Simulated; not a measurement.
# From HSE06 to G0W0: CaZrS3 (Pnma), part 2 of 2

Wanted: the gap of CaZrS3 (Pnma) with a many-body correction, and the time that it takes.

HSE06, then G0W0 on it, plane waves, PAW. Known limits of the many-body steps: finite bands, screening cutoff and k mesh; no spin-orbit coupling in G0W0.

So far. Step 2 (The starting point: HSE06): Over mesh and listed points the gap is 2.016 eV, direct, at k = Γ.

In doubt: masses and optical values from hybrid runs of this build are listed as unsure (step 3), which bears on the screening that GW takes from such a start.

## Step 3: The quasiparticle correction

G0W0 replaces the xc potential by a self-energy built once from the orbitals of the start. Levels are corrected in the window of bands that the input names, at points of the mesh.

This step: G0W0 on HSE06, plane waves, PAW.

Input file input.yaml:

```yaml
crystal:
  lattice:
    - [7.082334, 0.0, 0.0]
    - [0.0, 9.662054, 0.0]
    - [0.0, 0.0, 6.5877]
  atoms:
    - { symbol: Ca, position: [0.09278, 0.25, 0.033387] }
    - { symbol: Ca, position: [0.40722, 0.75, 0.533387] }
    - { symbol: Ca, position: [0.59278, 0.25, 0.466613] }
    - { symbol: Ca, position: [0.90722, 0.75, 0.966613] }
    - { symbol: Zr, position: [0.0, 0.0, 0.5] }
    - { symbol: Zr, position: [0.5, 0.0, 0.0] }
    - { symbol: Zr, position: [0.5, 0.5, 0.0] }
    - { symbol: Zr, position: [0.0, 0.5, 0.5] }
    - { symbol: S, position: [0.190566, 0.56411, 0.816615] }
    - { symbol: S, position: [0.309434, 0.43589, 0.316615] }
    - { symbol: S, position: [0.690566, 0.93589, 0.683385] }
    - { symbol: S, position: [0.809434, 0.06411, 0.183385] }
    - { symbol: S, position: [0.809434, 0.43589, 0.183385] }
    - { symbol: S, position: [0.690566, 0.56411, 0.683385] }
    - { symbol: S, position: [0.309434, 0.06411, 0.316615] }
    - { symbol: S, position: [0.190566, 0.93589, 0.816615] }
    - { symbol: S, position: [0.965508, 0.25, 0.625417] }
    - { symbol: S, position: [0.534492, 0.75, 0.125417] }
    - { symbol: S, position: [0.465508, 0.25, 0.874583] }
    - { symbol: S, position: [0.034492, 0.75, 0.374583] }
kpoints:
  mp_grid: { grid: [2, 2, 2] }
hamiltonian:
  xc: hse06
scf:
  occupations: { method: fixed }
gw:
  n_empty_bands: 406
  ecut_chi: 54
  qp_bands: [v4, c4]
  qp_kpoints: band_edges
  screening: { model: contour_deformation }
```

The run is started by

```bash
> dft run input.yaml --threads 24 --pin off --max-ram 82944MiB --backend cuda --events-out ev --progress --plain --runs-dir out --devices 1 --max-vram 78GiB
```

Numbers of over 12 decimals in the logs are rounded to 6 here.

The program printed:

```text
GPUs: using 1 of 1 available (devices: 1).
[...]
Crystal: 20 atoms, lattice volume = 450.796 Å³
Basis set: ecut = 420 eV, 8793 PW (Γ)
Bands: 100, of which v1, the nominal top of the filled ones, is band 80 counted from 1 (79 counted from 0)
Symmetry: 8 space group operations
[...]
k-points: 8
[...]
SCF iter   1: F=—  HF=-34862.715386 eV  |F-HF|=—  |Δ(HF+E_count)|=         —  Δρ=1.60e-3  dr2=1.01e-2  ethr=1.77e-3  ⟨swp⟩=14.2  Hψ=4148  notcnv=0
[...]
SCF iter   2: F=—  HF=-34862.721043 eV  |F-HF|=—  |Δ(HF+E_count)|=   5.66e-3  Δρ=6.37e-4  dr2=1.22e-3  ethr=6.30e-6  ⟨swp⟩=7.6  Hψ=3059  notcnv=0  defer=1
[...]
SCF iter   4: F=-34862.722172 eV  HF=-34862.722193 eV  |F-HF|=2.17e-5  |Δ(HF+E_count)|=   2.74e-4  Δρ=1.40e-4  dr2=1.20e-4  ethr=3.22e-7  ⟨swp⟩=4.0  Hψ=2257  notcnv=0
SCF 1 stopped early in 4 iterations: F = -34862.722172 eV  dr2 = 1.20e-4
[...]
Frozen-core exchange: fock
[...]
hybrid outer 1: dexx = +8.606e-2 eV, tail = 1.04e-4 eV
[...]
SCF 3 converged in 4 iterations: F = -34883.455363 eV  dr2 = 2.19e-8
[...]
0    84      8.7781    -9.4725    -4.4274   -14.4131  0.7720     9.2961     9.2913  root
     1    77      5.7495   -17.4711     2.2415   -15.4567  0.7664     5.9757     5.9765  root
     1    78      5.7495   -17.4711     2.2415   -15.4567  0.7664     5.9757     5.9765  root
     1    79      5.7517   -17.5807     2.4367   -15.3454  0.7629     5.9523     5.9530  root
     1    80      5.7517   -17.5807     2.4367   -15.3454  0.7629     5.9523     5.9530  root
     1    81      9.2931    -9.0665    -4.3995   -13.9609  0.7717     9.7929     9.7881  root
     1    82      9.2931    -9.0665    -4.3995   -13.9609  0.7717     9.7929     9.7881  root
     1    83      9.3976   -10.0181    -4.1529   -14.7037  0.7684     9.9358     9.9302  root
     1    84      9.3976   -10.0181    -4.1529   -14.7037  0.7684     9.9358     9.9302  root
     2    77      5.9893   -18.0471     2.3337   -15.9610  0.7698     6.2359     6.2369  root
     2    78      5.9893   -18.0471     2.3337   -15.9610  0.7698     6.2359     6.2369  root
     2    79      6.0050   -17.8756     2.2862   -15.8231  0.7700     6.2379     6.2388  root
     2    80      6.0050   -17.8756     2.2862   -15.8231  0.7700     6.2379     6.2388  root
     2    81      8.6031    -9.3261    -4.3679   -14.2111  0.7743     9.1250     9.1201  root
     2    82      8.6031    -9.3261    -4.3679   -14.2111  0.7743     9.1250     9.1201  root
     2    83      9.1508    -9.7965    -4.1884   -14.5243  0.7720     9.6958     9.6903  root
     2    84      9.1508    -9.7965    -4.1884   -14.5243  0.7720     9.6958     9.6903  root
     3    77      5.8760   -17.7224     2.4069   -15.5413  0.7655     6.1010     6.1018  root
     3    78      5.8760   -17.7224     2.4069   -15.5413  0.7655     6.1010     6.1018  root
     3    79      6.0010   -17.5484     2.3585   -15.4196  0.7656     6.2298     6.2307  root
     3    80      6.0010   -17.5484     2.3585   -15.4196  0.7656     6.2298     6.2307  root
     3    81      9.4344    -9.2107    -4.4599   -14.1724  0.7684     9.9413     9.9361  root
     3    82      9.4344    -9.2107    -4.4599   -14.1724  0.7684     9.9413     9.9361  root
     3    83      9.4982    -9.2908    -4.4367   -14.2272  0.7683    10.0031     9.9979  root
     3    84      9.4982    -9.2908    -4.4367   -14.2272  0.7683    10.0031     9.9979  root
     4    77      5.7429   -17.6885     2.4655   -15.4359  0.7636     5.9551     5.9559  root
     4    78      5.7429   -17.6885     2.4655   -15.4359  0.7636     5.9551     5.9559  root
     4    79      5.8883   -17.6891     2.2116   -15.7292  0.7697     6.1391     6.1401  root
     4    80      5.8883   -17.6891     2.2116   -15.7292  0.7697     6.1391     6.1401  root
     4    81      9.3631   -10.1679    -4.0980   -14.8194  0.7688     9.9227     9.9167  root
     4    82      9.3631   -10.1679    -4.0980   -14.8194  0.7688     9.9227     9.9167  root
     4    83      9.4473    -9.9058    -4.4221   -14.8498  0.7645     9.9749     9.9692  root
     4    84      9.4473    -9.9058    -4.4221   -14.8498  0.7645     9.9749     9.9692  root
     5    77      5.8290   -17.8110     2.3793   -15.6675  0.7673     6.0640     6.0649  root
     5    78      5.8290   -17.8110     2.3793   -15.6675  0.7673     6.0640     6.0649  root
     5    79      6.1537   -17.9294     2.2946   -15.8839  0.7714     6.4018     6.4027  root
     5    80      6.1537   -17.9294     2.2946   -15.8839  0.7714     6.4018     6.4027  root
     5    81      8.5003    -9.5267    -4.1973   -14.2471  0.7770     9.0280     9.0234  root
     5    82      8.5003    -9.5267    -4.1973   -14.2471  0.7770     9.0280     9.0234  root
     5    83      9.0728   -10.1591    -4.1326   -14.8945  0.7747     9.6822     9.6755  root
[...]
6    81      9.5586    -9.4297    -4.4116   -14.3475  0.7683    10.0701    10.0648  root
     6    82      9.5586    -9.4297    -4.4116   -14.3475  0.7683    10.0701    10.0648  root
     6    83      9.5586    -9.4297    -4.4116   -14.3475  0.7683    10.0701    10.0648  root
     6    84      9.5586    -9.4297    -4.4116   -14.3475  0.7683    10.0701    10.0648  root
     7    77      5.7583   -17.4914     2.4016   -15.3118  0.7622     5.9795     5.9803  root
     7    78      5.7583   -17.4914     2.4016   -15.3118  0.7622     5.9795     5.9803  root
     7    79      5.7583   -17.4914     2.4016   -15.3118  0.7622     5.9795     5.9803  root
     7    80      5.7583   -17.4914     2.4016   -15.3118  0.7622     5.9795     5.9803  root
     7    81      9.0917    -9.7500    -4.1453   -14.4230  0.7725     9.6245     9.6193  root
     7    82      9.0917    -9.7500    -4.1453   -14.4230  0.7725     9.6245     9.6193  root
     7    83      9.0917    -9.7500    -4.1453   -14.4230  0.7725     9.6245     9.6193  root
     7    84      9.0917    -9.7500    -4.1453   -14.4230  0.7725     9.6245     9.6193  root
```

It took 32 s on 1 × NVIDIA GB200 (shared by 2 runs) with 24 threads of Arm Neoverse V2, shared host; peak memory 3.1 GiB; 2.1 min of CPU time.

This step gave:

```
bands summed                                    : 486
RPA ε∞ on this mesh (eigenvalues)               : 6.908, 7.048, 7.892
plane waves in the screening matrix             : 393
q-points in the mesh                            : 8
G0W0 gap over the corrected points              : 2.272 eV
k of the valence top                            : 0, 0, 0
k of the conduction bottom                      : 0, 0, 0
starting gap on the mesh                        : 2.016 eV
Z at the valence top                            : 0.7744
Z at the conduction bottom                      : 0.7773
least direct G0W0 gap over the corrected points : 2.272 eV
```

Over all 8 irreducible mesh points the G0W0 gap is 2.272 eV, direct, at k = Γ. The HSE06 gap of this run on the mesh is 2.016 eV. The two states that bound the G0W0 gap lie that far apart at the start, so the correction of the gap is 2.272 − 2.016 = +0.256 eV.

Labels follow the order of the start: v1 is the top filled band, c1 the lowest empty one; levels that stay degenerate share a row, the window can cut a multiplet, doubted levels are not marked in this list, bands outside the window were not corrected, and the list may be a part of the corrected levels. Levels before and after the correction, in eV, zero at the valence-band top of each column:

|  | conduction bottom | valence top |
| --- | --- | --- |
| HSE06 | 2.02 | 0.00 |
| G0W0 | 2.27 | 0.00 |

|  | level | occupation | energy (eV) |
| --- | --- | --- | --- |
| HSE06 | Γ v4 | 2 | -0.420 |
| HSE06 | Γ v3 | 2 | -0.185 |
| HSE06 | Γ v2 | 2 | -0.149 |
| HSE06 | Γ v1 | 2 | 0.000 |
| HSE06 | Γ c1 | 0 | 2.016 |
| HSE06 | Γ c2 | 0 | 2.081 |
| HSE06 | Γ c3 | 0 | 2.141 |
| HSE06 | Γ c4 | 0 | 2.352 |
| G0W0 | Γ v4 | 2 | -0.456 |
| G0W0 | Γ v3 | 2 | -0.198 |
| G0W0 | Γ v2 | 2 | -0.156 |
| G0W0 | Γ v1 | 2 | 0.000 |
| G0W0 | Γ c1 | 0 | 2.272 |
| G0W0 | Γ c2 | 0 | 2.337 |
| G0W0 | Γ c3 | 0 | 2.384 |
| G0W0 | Γ c4 | 0 | 2.598 |

The parts of the quasiparticle energy for the two states that bound the G0W0 gap, in eV on the run's own scale (QP = start + Σx + Σc − Vxc, with Σc at the quasiparticle energy):

| edge | k | band | start | Σx | Σc | Vxc | Z | QP |
| --- | --- | --- | --- | --- | --- | --- | --- | --- |
| valence top | Γ | 80 | 6.426 | −18.071 | 2.211 | −16.127 | 0.774 | 6.694 |
| conduction bottom | Γ | 81 | 8.442 | −9.526 | −4.146 | −14.195 | 0.777 | 8.966 |

For a hybrid start, Vxc holds its share of exact exchange.

## Step 4: Side by side

Each gap is the least one over the points named; times are wall times on shared hosts, not benchmarks. A G0W0 time includes the run's own self-consistent start. Runs with listed points see these and the mesh alone, so an edge that moves elsewhere is missed.

| level | mesh | files, cutoff | bands summed, screening | points | gap (eV) | valence top | conduction bottom | least direct gap (eV) | time |
| --- | --- | --- | --- | --- | --- | --- | --- | --- | --- |
| HSE06 | 2×2×2 | soft_2 PAW, 420 eV | - | mesh and listed points | 2.016 | Γ | Γ | 2.016 | 11 s |
| G0W0@HSE06 | 2×2×2 | soft_2 PAW, 420 eV | 486, 54 eV | all 8 irreducible mesh points | 2.272 | Γ | Γ | 2.272 | 32 s |

## Step 5: Outcome

* HSE06 gap over mesh and listed points: 2.016 eV, direct, at k = Γ
* G0W0@HSE06 gap over all 8 irreducible mesh points: 2.272 eV, direct, at k = Γ
* GW settings: 2×2×2 mesh, 406 empty bands, screening to 54 eV
* known limits: finite bands, screening cutoff and k mesh; no spin-orbit coupling in G0W0

Over all 8 irreducible mesh points the G0W0 gap is 2.272 eV, direct, at k = Γ. The HSE06 gap of this run on the mesh is 2.016 eV. The two states that bound the G0W0 gap lie that far apart at the start, so the correction of the gap is 2.272 − 2.016 = +0.256 eV. The valence state moves by 6.694 − 6.426 = +0.268 eV and the conduction state by 8.966 − 8.442 = +0.524 eV, on the run's own scale; how far single levels stand from their limit in bands is not shown. Both edges that HSE06 shows over mesh and listed points lie at k points where levels were corrected. Levels at other points were not corrected, so a lower G0W0 gap elsewhere in the zone is not ruled out. No second run with other bands and screening cutoff is shown, so the distance to the basis limit is not known. On another start, G0W0@LDA runs of this series (2×2×2 mesh, soft_2 PAW; not shown as steps) give 2.073 eV with 223 bands and 27 eV, 1.955 eV with 486 bands and 54 eV and 2.002 eV with 953 bands and 90 eV. G0W0 on other starts in this series, not shown as steps and not all at these settings: 1.955 eV on LDA (2×2×2, soft_2 PAW, 486 bands, 54 eV) and 2.481 eV on PBE0 (2×2×2, soft_2 PAW, 486 bands, 54 eV). Two runs of this series at another level, not shown as steps, test spin-orbit coupling. LDA+SOC against LDA: 1.108 − 1.126 = −0.018 eV, with the same mesh, set of files (read in its fully relativistic form for the spin-orbit run) and cutoff, and both edges at the same k points. The spin-orbit run sees mesh and listed points alone, so its gap is an upper bound: the coupling can move an edge off these points, and the change over the zone, its sign included where it is small, is not known. What spin-orbit coupling does to the G0W0 levels was not computed, so no sum with the G0W0 gap is formed. The G0W0 runs are scalar-relativistic. No pair of G0W0 runs that differ in the mesh alone is shown (2×2×2 is a supercell whose nearest images lie 13 Å apart), so the error from the mesh is not known here. G0W0 is shown with one set of atomic data (soft_2 PAW), so the error from the files is not known here.

[Paths, hosts, dates, memory and timing lines, banners, echoed tables and standing remarks are left out of the program output.]

[Logs are printed without paths, hosts, clocks, repeated set-up lines and the standing remarks that a program may print on its own settings, such as how far it seeks lower states.]

[Runs of the session that timed out or met a known fault of the program may be left out.]

[Cells called generated may have been cut or substituted from an entry of the Crystallography Open Database or the Materials Project.]

[Hosts, paths, dates, database ids (printed as entryN), source tags and the programs' standing remarks are cut or masked in the printed files.]

[Where an RPA ε∞ is given, it is that of the G0W0 mesh and is not shown converged in it. Names of k-points follow the symmetry that the program found, which can be lower than the space group named. Band edges on a path are those of the sampled points; other points can move an edge, and change direct to indirect where valleys lie close.]

[Hybrid gaps are those of their k-mesh and are not shown converged in it.]
